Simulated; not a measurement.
## The substitutional impurity Ba_Ga in GaN (P6_3mc) at charge +1

Aim: the structure, spin and electronic states of Ba_Ga in GaN (P6_3mc) with charge +1. The model is a cell of 72 host atoms with 1 Ga taken out and 1 Ba put in.

Program: an electronic-structure code. Level of theory: plane-wave PAW DFT, r2SCAN; relaxation and single points of a defect supercell at fixed charge in a uniform background. Results are calculated unless marked as measured.

## 1. Starting point

The cell holds 72 atoms: 35 Ga, 36 N and 1 Ba. Its edges and angles: a = 9.550 Å, b = 9.550 Å, c = 10.368 Å, α = 90.0°, β = 90.0°, γ = 120.0°. It derives from GaN (space group P6_3mc). Nearest the centre at fractional (0.444, 0.556, 0.500): Ba34 at 0.00 Å, N11 at 1.95 Å, N43 at 1.95 Å, N35 at 1.95 Å, N40 at 1.95 Å, Ga13 at 3.18 Å, Ga41 at 3.18 Å, Ga9 at 3.18 Å. The cell carries charge +1.

Structure file:

```xyz
72
Lattice="9.5498 0.0000 0.0000 -4.7749 8.2704 0.0000 0.0000 0.0000 10.3677" Properties=species:S:1:pos:R:3 pbc="T T T"
Ga    1.5916    0.9189    2.5873
Ga    0.0000    1.8379    5.1792
N     1.5916    0.9189    4.5405
N     0.0000    1.8379    1.9486
Ga    1.5916    0.9189    7.7711
Ga    0.0000    1.8379   10.3630
N     1.5916    0.9189    9.7243
N     0.0000    1.8379    7.1324
Ga    0.0000    3.6757    2.5873
Ga   -1.5916    4.5947    5.1792
N     0.0000    3.6757    4.5405
N    -1.5916    4.5947    1.9486
Ga    0.0000    3.6757    7.7711
Ga   -1.5916    4.5947   10.3630
N     0.0000    3.6757    9.7243
N    -1.5916    4.5947    7.1324
Ga   -1.5916    6.4325    2.5873
Ga   -3.1833    7.3515    5.1792
N    -1.5916    6.4325    4.5405
N    -3.1833    7.3515    1.9486
Ga   -1.5916    6.4325    7.7711
Ga   -3.1833    7.3515   10.3630
N    -1.5916    6.4325    9.7243
N    -3.1833    7.3515    7.1324
Ga    4.7749    0.9189    2.5873
Ga    3.1833    1.8379    5.1792
N     4.7749    0.9189    4.5405
N     3.1833    1.8379    1.9486
Ga    4.7749    0.9189    7.7711
Ga    3.1833    1.8379   10.3630
N     4.7749    0.9189    9.7243
N     3.1833    1.8379    7.1324
Ga    3.1833    3.6757    2.5873
Ba    1.5916    4.5947    5.1792
N     3.1833    3.6757    4.5405
N     1.5916    4.5947    1.9486
Ga    3.1833    3.6757    7.7711
Ga    1.5916    4.5947   10.3630
N     3.1833    3.6757    9.7243
N     1.5916    4.5947    7.1324
Ga    1.5916    6.4325    2.5873
Ga    0.0000    7.3515    5.1792
N     1.5916    6.4325    4.5405
N     0.0000    7.3515    1.9486
Ga    1.5916    6.4325    7.7711
Ga    0.0000    7.3515   10.3630
N     1.5916    6.4325    9.7243
N     0.0000    7.3515    7.1324
Ga    7.9582    0.9189    2.5873
Ga    6.3665    1.8379    5.1792
N     7.9582    0.9189    4.5405
N     6.3665    1.8379    1.9486
Ga    7.9582    0.9189    7.7711
Ga    6.3665    1.8379   10.3630
N     7.9582    0.9189    9.7243
N     6.3665    1.8379    7.1324
Ga    6.3665    3.6757    2.5873
Ga    4.7749    4.5947    5.1792
N     6.3665    3.6757    4.5405
N     4.7749    4.5947    1.9486
Ga    6.3665    3.6757    7.7711
Ga    4.7749    4.5947   10.3630
N     6.3665    3.6757    9.7243
N     4.7749    4.5947    7.1324
Ga    4.7749    6.4325    2.5873
Ga    3.1833    7.3515    5.1792
N     4.7749    6.4325    4.5405
N     3.1833    7.3515    1.9486
Ga    4.7749    6.4325    7.7711
Ga    3.1833    7.3515   10.3630
N     4.7749    6.4325    9.7243
N     3.1833    7.3515    7.1324
```

The host's dielectric constants go in as inputs: (5.83, 5.83, 6.02) for the electrons alone, (10.10, 10.10, 11.19) with the ions, computed on the host (DFPT, PBEsol, on the r2SCAN cell), and a cell off the functional's own equilibrium shifts the ionic part.

The cell's shortest repeat is 9.5 Å.

## 2. Geometry, r2SCAN

Random displacements of about 0.05 Å break the site symmetry at the start, so that the relaxation can reach a distorted minimum if there is one. Forces are taken at one point at (¼, ¼, ¼). The cell holds 1 electron fewer than the neutral one, with a uniform background that keeps it neutral on the whole.

qp1.relax/input.yaml

```yaml
crystal:
  lattice:
    - [9.54981763, 0.0, 0.0]
    - [-4.77490882, 8.27038467, 0.0]
    - [0.0, 0.0, 10.36766323]
  atoms:
    - { symbol: Ga, position: [0.22222222, 0.11111111, 0.24955312] }
    - { symbol: Ga, position: [0.11111111, 0.22222222, 0.49955312] }
    - { symbol: "N", position: [0.22222222, 0.11111111, 0.43794688] }
    - { symbol: "N", position: [0.11111111, 0.22222222, 0.18794688] }
    - { symbol: Ga, position: [0.22222222, 0.11111111, 0.74955312] }
    - { symbol: Ga, position: [0.11111111, 0.22222222, 0.99955312] }
    - { symbol: "N", position: [0.22222222, 0.11111111, 0.93794688] }
    - { symbol: "N", position: [0.11111111, 0.22222222, 0.68794688] }
    - { symbol: Ga, position: [0.22222222, 0.44444444, 0.24955312] }
    - { symbol: Ga, position: [0.11111111, 0.55555556, 0.49955312] }
    - { symbol: "N", position: [0.22222222, 0.44444444, 0.43794688] }
    - { symbol: "N", position: [0.11111111, 0.55555556, 0.18794688] }
    - { symbol: Ga, position: [0.22222222, 0.44444444, 0.74955312] }
    - { symbol: Ga, position: [0.11111111, 0.55555556, 0.99955312] }
    - { symbol: "N", position: [0.22222222, 0.44444444, 0.93794688] }
    - { symbol: "N", position: [0.11111111, 0.55555556, 0.68794688] }
    - { symbol: Ga, position: [0.22222222, 0.77777778, 0.24955312] }
    - { symbol: Ga, position: [0.11111111, 0.88888889, 0.49955312] }
    - { symbol: "N", position: [0.22222222, 0.77777778, 0.43794688] }
    - { symbol: "N", position: [0.11111111, 0.88888889, 0.18794688] }
    - { symbol: Ga, position: [0.22222222, 0.77777778, 0.74955312] }
    - { symbol: Ga, position: [0.11111111, 0.88888889, 0.99955312] }
    - { symbol: "N", position: [0.22222222, 0.77777778, 0.93794688] }
    - { symbol: "N", position: [0.11111111, 0.88888889, 0.68794688] }
    - { symbol: Ga, position: [0.55555556, 0.11111111, 0.24955312] }
    - { symbol: Ga, position: [0.44444444, 0.22222222, 0.49955312] }
    - { symbol: "N", position: [0.55555556, 0.11111111, 0.43794688] }
    - { symbol: "N", position: [0.44444444, 0.22222222, 0.18794688] }
    - { symbol: Ga, position: [0.55555556, 0.11111111, 0.74955312] }
    - { symbol: Ga, position: [0.44444444, 0.22222222, 0.99955312] }
    - { symbol: "N", position: [0.55555556, 0.11111111, 0.93794688] }
    - { symbol: "N", position: [0.44444444, 0.22222222, 0.68794688] }
    - { symbol: Ga, position: [0.55555556, 0.44444444, 0.24955312] }
    - { symbol: Ba, position: [0.44444444, 0.55555556, 0.49955312] }
    - { symbol: "N", position: [0.55555556, 0.44444444, 0.43794688] }
    - { symbol: "N", position: [0.44444444, 0.55555556, 0.18794688] }
    - { symbol: Ga, position: [0.55555556, 0.44444444, 0.74955312] }
    - { symbol: Ga, position: [0.44444444, 0.55555556, 0.99955312] }
    - { symbol: "N", position: [0.55555556, 0.44444444, 0.93794688] }
    - { symbol: "N", position: [0.44444444, 0.55555556, 0.68794688] }
    - { symbol: Ga, position: [0.55555556, 0.77777778, 0.24955312] }
    - { symbol: Ga, position: [0.44444444, 0.88888889, 0.49955312] }
    - { symbol: "N", position: [0.55555556, 0.77777778, 0.43794688] }
    - { symbol: "N", position: [0.44444444, 0.88888889, 0.18794688] }
    - { symbol: Ga, position: [0.55555556, 0.77777778, 0.74955312] }
    - { symbol: Ga, position: [0.44444444, 0.88888889, 0.99955312] }
    - { symbol: "N", position: [0.55555556, 0.77777778, 0.93794688] }
    - { symbol: "N", position: [0.44444444, 0.88888889, 0.68794688] }
    - { symbol: Ga, position: [0.88888889, 0.11111111, 0.24955312] }
    - { symbol: Ga, position: [0.77777778, 0.22222222, 0.49955312] }
    - { symbol: "N", position: [0.88888889, 0.11111111, 0.43794688] }
    - { symbol: "N", position: [0.77777778, 0.22222222, 0.18794688] }
    - { symbol: Ga, position: [0.88888889, 0.11111111, 0.74955312] }
    - { symbol: Ga, position: [0.77777778, 0.22222222, 0.99955312] }
    - { symbol: "N", position: [0.88888889, 0.11111111, 0.93794688] }
    - { symbol: "N", position: [0.77777778, 0.22222222, 0.68794688] }
    - { symbol: Ga, position: [0.88888889, 0.44444444, 0.24955312] }
    - { symbol: Ga, position: [0.77777778, 0.55555556, 0.49955312] }
    - { symbol: "N", position: [0.88888889, 0.44444444, 0.43794688] }
    - { symbol: "N", position: [0.77777778, 0.55555556, 0.18794688] }
    - { symbol: Ga, position: [0.88888889, 0.44444444, 0.74955312] }
    - { symbol: Ga, position: [0.77777778, 0.55555556, 0.99955312] }
    - { symbol: "N", position: [0.88888889, 0.44444444, 0.93794688] }
    - { symbol: "N", position: [0.77777778, 0.55555556, 0.68794688] }
    - { symbol: Ga, position: [0.88888889, 0.77777778, 0.24955312] }
    - { symbol: Ga, position: [0.77777778, 0.88888889, 0.49955312] }
    - { symbol: "N", position: [0.88888889, 0.77777778, 0.43794688] }
    - { symbol: "N", position: [0.77777778, 0.88888889, 0.18794688] }
    - { symbol: Ga, position: [0.88888889, 0.77777778, 0.74955312] }
    - { symbol: Ga, position: [0.77777778, 0.88888889, 0.99955312] }
    - { symbol: "N", position: [0.88888889, 0.77777778, 0.93794688] }
    - { symbol: "N", position: [0.77777778, 0.88888889, 0.68794688] }
  host:
    repeats: [3, 3, 2]
    atoms:
      - { symbol: Ga, position: [0.66666667, 0.33333333, 0.49910624] }
      - { symbol: Ga, position: [0.33333333, 0.66666667, 0.99910624] }
      - { symbol: "N", position: [0.66666667, 0.33333333, 0.87589376] }
      - { symbol: "N", position: [0.33333333, 0.66666667, 0.37589376] }
total_charge: 1
basis:
  ecutwfc: 500
  xc_grid: 2
hamiltonian:
  xc: r2scan
  pseudopotentials: { kind: paw, paw: { folder: soft_1 } }
kpoints:
  mp_grid: { grid: [1, 1, 1], shift: [0.25, 0.25, 0.25] }
scf:
  occupations: { method: fixed }
  max_iter: 60
output:
  forces: true
  charged_corrections:
    epsilon: [5.83, 5.83, 6.02]
    static_epsilon: [10.1, 10.1, 11.19]
    defect_position: [0.444444, 0.555556, 0.499553]
relax:
  f_tol: 0.02
  max_steps: 80
  random_displacement: { amplitude: 0.05, seed: 5734 }
checkpoint:
  write: "../qp1.relax.run"
  compress: false
  write_wavefunctions: true
  write_every: 100000
```

Started as:

```console
dft run input.yaml --threads 4 --pin off --max-ram 15073MiB --backend cpu --events-out ev --progress --plain --runs-dir out
```

Numbers of over 12 decimals in the logs are rounded to 6 here.

Output:

```text
[... repeated set-up lines and file paths are left out, and long positions are rounded to six places ...]
Engine: dft, aarch64-unknown-linux-gnu
Pseudopotentials: kind: paw
Pseudopotential: Ga, paw, valence charge 13, recommended cutoff 500 eV (meta_gga), soft_1/Ga.paw
Pseudopotential: N, paw, valence charge 5, recommended cutoff 500 eV (meta_gga), soft_1/N.paw
Pseudopotential: Ba, paw, valence charge 10, recommended cutoff 500 eV (meta_gga), soft_1/Ba.paw
Functional definition: r2SCAN
  parameter k0 = 0.174
  parameter k1 = 0.065
  parameter a1 = 4.9479
  exchange = r2scan_x(k0 = k0, k1 = k1, a1 = a1)
  correlation = r2scan_c
Crystal: 72 atoms, lattice volume = 818.845 Å³
Basis set: ecut = 500 eV, 20899 PW (Γ), exchange–correlation on 144×144×160 points (8 copies of the dense FFT grid, shifted against one another)
Bands: 394, of which v1, the nominal top of the filled ones, is band 322 counted from 1 (321 counted from 0)
Symmetry: 1 space group operations
k-points: 1
Non-local potential: Ga, projectors of the file, l = 0: 2, l = 1: 2, l = 2: 3, l = 3: 1
Non-local potential: N, projectors of the file, l = 0: 2, l = 1: 2, l = 2: 1
Non-local potential: Ba, projectors of the file, l = 0: 3, l = 1: 2, l = 2: 2, l = 3: 2
PAW form: soft (Blöchl's): semilocal exchange-correlation on the pseudo side does not see the compensation charge
PAW frozen core: Ga, regenerated for the run's functional (the file was generated under x = pbe(κ = 0.804, μ = 0.219515), c = pbe(β = 0.066725))
PAW frozen core: N, regenerated for the run's functional (the file was generated under x = pbe(κ = 0.804, μ = 0.219515), c = pbe(β = 0.066725))
PAW frozen core: Ba, regenerated for the run's functional (the file was generated under x = pbe(κ = 0.804, μ = 0.219515), c = pbe(β = 0.066725))
PAW one-centre angular grid: Ga, 590 points (default); XC on 160 Gauss nodes
PAW one-centre angular grid: N, 302 points (default); XC on 160 Gauss nodes
PAW one-centre angular grid: Ba, 302 points (default); XC on 160 Gauss nodes
Initial density: superposition of atomic densities (chi_scale 0.1, normalization cell, long waves kept (reshape's long-wave potential 0.18 eV rms))
Initial wavefunctions: pseudopotential atomic-orbital guess
Functional: x = r2scan, c = r2scan; τ floored in thin density (d = 2e-4 eV/Å³)
SCF iter   1: F=—  HF=-152547.310354 eV  |F-HF|=—  |Δ(HF+E_count)|=         —  Δρ=1.22e-1  dr2=1.32e2  dr2_τ=1.12e1  ethr=3.10e-3  ⟨swp⟩=4.0  Hψ=1143  notcnv=0  defer=69
preconditioner: auto → Resta (q_TF=auto, 2.621 Å⁻¹)  ε∞=4.5  [insulator: Δε(μ)=0.071 eV  Ē_g=17.704 eV  n_scr=236 (ndim 8)  ℏωp=32.9 eV  f_vac=0.000  ε∞_Penn≈4.5]
SCF iter   2: F=—  HF=-152521.060908 eV  |F-HF|=—  |Δ(HF+E_count)|=    2.62e1  Δρ=5.58e-2  dr2=1.64e1  dr2_τ=1.91e0  ethr=3.10e-3  ⟨swp⟩=3.0  Hψ=758  notcnv=0  defer=70
SCF iter   3: F=—  HF=-152521.826370 eV  |F-HF|=—  |Δ(HF+E_count)|=   7.65e-1  Δρ=2.52e-2  dr2=4.20e0  dr2_τ=4.72e-1  ethr=2.54e-3  ⟨swp⟩=2.0  Hψ=754  notcnv=0  defer=69
SCF iter   4: F=—  HF=-152521.877871 eV  |F-HF|=—  |Δ(HF+E_count)|=   5.15e-2  Δρ=1.50e-2  dr2=2.11e0  dr2_τ=2.46e-1  ethr=6.52e-4  ⟨swp⟩=3.0  Hψ=651  notcnv=0  defer=70
SCF iter   5: F=—  HF=-152521.624794 eV  |F-HF|=—  |Δ(HF+E_count)|=   2.53e-1  Δρ=5.90e-3  dr2=2.80e-1  dr2_τ=2.78e-2  ethr=3.27e-4  ⟨swp⟩=3.0  Hψ=754  notcnv=0  defer=70
SCF iter   6: F=—  HF=-152521.676842 eV  |F-HF|=—  |Δ(HF+E_count)|=   5.20e-2  Δρ=8.33e-3  dr2=5.68e-1  dr2_τ=4.33e-2  ethr=4.35e-5  ⟨swp⟩=3.0  Hψ=652  notcnv=0  defer=70
SCF iter   7: F=—  HF=-152521.640877 eV  |F-HF|=—  |Δ(HF+E_count)|=   3.60e-2  Δρ=2.42e-3  dr2=3.80e-2  dr2_τ=2.68e-3  ethr=4.35e-5  ⟨swp⟩=3.0  Hψ=651  notcnv=0  defer=70
SCF iter   8: F=—  HF=-152521.645385 eV  |F-HF|=—  |Δ(HF+E_count)|=   4.51e-3  Δρ=1.10e-3  dr2=7.58e-3  dr2_τ=5.87e-4  ethr=5.90e-6  ⟨swp⟩=2.0  Hψ=650  notcnv=0  defer=70
SCF iter   9: F=—  HF=-152521.645567 eV  |F-HF|=—  |Δ(HF+E_count)|=   1.82e-4  Δρ=4.77e-4  dr2=1.45e-3  dr2_τ=5.77e-5  ethr=1.18e-6  ⟨swp⟩=2.0  Hψ=715  notcnv=0  defer=70
SCF iter  10: F=—  HF=-152521.645616 eV  |F-HF|=—  |Δ(HF+E_count)|=   4.89e-5  Δρ=2.56e-4  dr2=5.58e-4  dr2_τ=5.00e-5  ethr=2.24e-7  ⟨swp⟩=2.0  Hψ=648  notcnv=0  defer=70
SCF iter  11: F=—  HF=-152521.645558 eV  |F-HF|=—  |Δ(HF+E_count)|=   5.75e-5  Δρ=7.46e-5  dr2=3.53e-5  dr2_τ=1.30e-6  ethr=8.66e-8  ⟨swp⟩=2.0  Hψ=646  notcnv=0  defer=70
SCF iter  12: F=-152521.645560 eV  HF=-152521.645564 eV  |F-HF|=3.49e-6  |Δ(HF+E_count)|=   5.37e-6  Δρ=2.36e-5  dr2=4.39e-6  dr2_τ=5.70e-7  ethr=1.55e-9  ⟨swp⟩=4.0  Hψ=1311  notcnv=0
SCF 1 converged in 12 iterations: F = -152521.645560 eV  dr2 = 4.39e-6
  greatest PAW one-centre occupation: 0.994 electrons in one spin orbital (limit 2), on the Ga atom at site 8 (counted from 0), in its partial waves of l = 2
relax step   1: F+E_penalty+E_count = -152521.64556030 eV  Δ(F+E_penalty+E_count) = +0.000e0 eV  max|allowed force component| = 8.897e0 eV/Å  Δτ_max = 0.0000 Å  (12 SCF iters, dr2 threshold 1.00e-5 eV, accepted)
[...]
relax step   2: F+E_penalty+E_count = -152527.29766910 eV  Δ(F+E_penalty+E_count) = -5.652e0 eV  max|allowed force component| = 5.196e0 eV/Å  Δτ_max = 0.1948 Å  (9 SCF iters, dr2 threshold 1.00e-4 eV, accepted)
[...]
relax step  11: F+E_penalty+E_count = -152530.78584997 eV  Δ(F+E_penalty+E_count) = -5.469e-2 eV  max|allowed force component| = 3.436e-1 eV/Å  Δτ_max = 0.0976 Å  (12 SCF iters, accepted)
relax step  12: F+E_penalty+E_count = -152530.81651753 eV  Δ(F+E_penalty+E_count) = -3.067e-2 eV  max|allowed force component| = 1.421e-1 eV/Å  Δτ_max = 0.0906 Å  (8 SCF iters, dr2 threshold 9.59e-5 eV, accepted)
relax step  13: F+E_penalty+E_count = -152530.81142774 eV  Δ(F+E_penalty+E_count) = +5.090e-3 eV  max|allowed force component| = 1.884e-1 eV/Å  Δτ_max = 0.0634 Å  (9 SCF iters, dr2 threshold 3.45e-6 eV, rejected (line search))
relax step  14: F+E_penalty+E_count = -152530.82325782 eV  Δ(F+E_penalty+E_count) = -6.740e-3 eV  max|allowed force component| = 2.912e-2 eV/Å  Δτ_max = 0.0274 Å  (10 SCF iters, accepted)
relax step  15: F+E_penalty+E_count = -152530.82350655 eV  Δ(F+E_penalty+E_count) = -2.487e-4 eV  max|allowed force component| = 2.274e-2 eV/Å  Δτ_max = 0.0040 Å  (9 SCF iters, accepted)
[...]
relax step  16: F+E_penalty+E_count = -152530.82354588 eV  Δ(F+E_penalty+E_count) = -3.933e-5 eV  max|allowed force component| = 1.769e-2 eV/Å  Δτ_max = 0.0072 Å  (8 SCF iters, accepted)
NSCF: frozen V_eff on 1 k-points
the band table was solved once a step of the walk had ended and its energy, with any forces and stress, was formed, with the checks that follow a solve (1484 applications of the Hamiltonian). They found nothing against the state; [...]
iter 1 solved again at ethr=6.27e-12 eV; its pass at ethr=3.10e-3 eV (dr2=4.04e-8 eV) is discarded
SCF iter   1: F=—  HF=-152530.823546 eV  |F-HF|=—  |Δ(HF+E_count)|=         —  Δρ=1.98e-6  dr2=4.04e-8  dr2_τ=3.30e-9  ethr=6.27e-12  ⟨swp⟩=1.0  Hψ=1097  notcnv=0
SCF iter   2: F=-152530.823546 eV  HF=-152530.823546 eV  |F-HF|=2.80e-8  |Δ(HF+E_count)|=   6.98e-9  Δρ=1.84e-6  dr2=3.96e-8  dr2_τ=4.10e-9  ethr=6.27e-12  ⟨swp⟩=3.0  Hψ=1007  notcnv=0
SCF 17 converged in 2 iterations: F = -152530.823546 eV  dr2 = 3.96e-8
NSCF: frozen V_eff on 1 k-points
the band table was solved once a step of the walk had ended and its energy, with any forces and stress, was formed, with the checks that follow a solve (1112 applications of the Hamiltonian). They found nothing against the state; [...]
SCF converged after 2 iterations
Free energy (F): -152530.823546 eV
Harris-Foulkes:  -152530.823546 eV  (|F-HF|=2.80e-8)
Internal energy: -152530.823546 eV  (E = F + TS)
E sigma→0 (E₀):  -152530.823546 eV
Fermi energy:    9.656170 eV
--- Per-component energies (eV) ---
  E_band       = -368.336917
  E_kinetic    = 8715.720153
  E_local      = -50478.783127  (includes V_loc(G=0)·N_el)
  E_nonlocal   = -1724.832985
  E_hartree    = 31925.118138
  E_xc         = -4296.735532
  E_vxc        = -5122.242307  (∫ρ·V_xc dr)
  E_paw        = -80304.443521  (= ΣΔE_a)
  E_vpaw       = -15887.162376  (= ΣTr[D̂ρ^β])
  E_aug_tail   = 0.000837  (compensation charges beyond the density's cutoff)
  E_vtau       = 278.726667  (kinetic-family band-sum trace: ∫τ·v_τ [+ j·A + Jᵃ·Aᵃ] dr)
  E_ewald      = -56343.016307
  E_core_change = -23.851201  (= ΣΔE_core)
  E_smearing   = -0.000000  (= −TS)
  E_closure    = -0.000000  (closes the sum)
  E_deformation_potential = 18.582055  (in the stress; not in F)
  Σ components = -152530.823546   (vs F -152530.823546, Δ=0.00e0)
--- Forces (eV/Å), atoms counted from 1 ---
  atom   1  Ga     0.00081005    -0.00104639     0.00169099
  atom   2  Ga     0.00842360    -0.00472355    -0.00126076
  [... 6 atoms left out ...]
  atom   9  Ga    -0.00630634     0.00018855    -0.00012689
  [... 1 atom left out ...]
  atom  11  N     -0.00123657     0.00402028    -0.01764257
  [... 1 atom left out ...]
  atom  13  Ga    -0.00366373     0.00247460     0.00324783
  [... 19 atoms left out ...]
  atom  33  Ga     0.00082753     0.00244329     0.00028753
  atom  34  Ba    -0.00339598    -0.00868167     0.00949186
  atom  35  N      0.00154816     0.00120236     0.00224926
  [... 4 atoms left out ...]
  atom  40  N      0.00524345     0.00880771    -0.00502448
  atom  41  Ga    -0.00129841     0.00417972    -0.00088411
  [... 1 atom left out ...]
  atom  43  N      0.00406215    -0.00025029    -0.00022095
  [... 1 atom left out ...]
  atom  45  Ga    -0.00061474    -0.00006338     0.00146166
  [... 27 atoms left out ...]
  max |Σ_I F_I| component: 7.68e-4 eV/Å
--- Charged-cell corrections in eV (Makov–Payne, q = +1.000 e, ε = [10.100, 10.100, 11.190]) ---
  F (periodic)     = -152530.823546  (uncorrected; the corrections below are reported, never added to it)
  E_corr1          = +0.209877  (monopole, q²α_M/2ε̄L, of the cell on which ε is isotropic)
  F Makov-Payne    = -152530.613669  (F + E_corr1; no measured alignment; for a localised charge, not one spread in a band: unchecked)
  no potential alignment in this run, which stands beside a crystal: run the host's input off dft write-host-input, and read the two finished runs by dft place-levels (neither reads a slab, a wire or a sheet, whose cell leaves a vacuum)
--- Band table (eV) ---
  k-point 0: bands = ["-16.3836", "-6.9571", "-6.8365", "-6.6800", [... 386 left out ...] "18.8662", "18.9231", "18.9869", "19.0252"]
--- Relaxed structure (16 steps of the walk, 13 accepted, 0 SCFs on fresh bases) ---
  F+E_penalty+E_count = -152530.82354588 eV   max|allowed force component| = 1.769e-2 eV/Å
  atoms:
    - { symbol: Ga, position: [0.222111, 0.111429, 0.248006] }
    - { symbol: Ga, position: [0.105547, 0.219761, 0.501211] }
    [... 6 atoms left out ...]
    - { symbol: Ga, position: [0.215840, 0.442157, 0.244065] }
    [... 1 atom left out ...]
    - { symbol: N, position: [0.185378, 0.430763, 0.429267] }
    [... 1 atom left out ...]
    - { symbol: Ga, position: [0.215816, 0.444890, 0.757503] }
    [... 19 atoms left out ...]
    - { symbol: Ga, position: [0.563651, 0.436624, 0.233965] }
    - { symbol: Ba, position: [0.462262, 0.537698, 0.489233] }
    - { symbol: N, position: [0.592644, 0.407770, 0.416824] }
    [... 4 atoms left out ...]
    - { symbol: N, position: [0.440009, 0.559924, 0.719610] }
    - { symbol: Ga, position: [0.557641, 0.783925, 0.244055] }
    [... 1 atom left out ...]
    - { symbol: N, position: [0.569085, 0.814176, 0.429156] }
    [... 1 atom left out ...]
    - { symbol: Ga, position: [0.555056, 0.784083, 0.757565] }
    [... 27 atoms left out ...]
```

It took 12 min on 4 threads of Arm Neoverse V1, shared host; peak memory 2.8 GiB.

[end of part 1 of 2]

[Logs are printed without paths, hosts, clocks, repeated set-up lines and the standing remarks that a program may print on its own settings, such as how far it seeks lower states.]

[Hosts, paths, dates, database ids (printed as entryN), source tags and the programs' standing remarks are cut or masked in the printed files.]

[A defect's name tells the site on which it was built; relaxed atoms can leave that site.]

[For some hosts the program warned that the k-mesh of the response run may be too coarse for force constants and the static dielectric constant; such warnings are not shown here.]
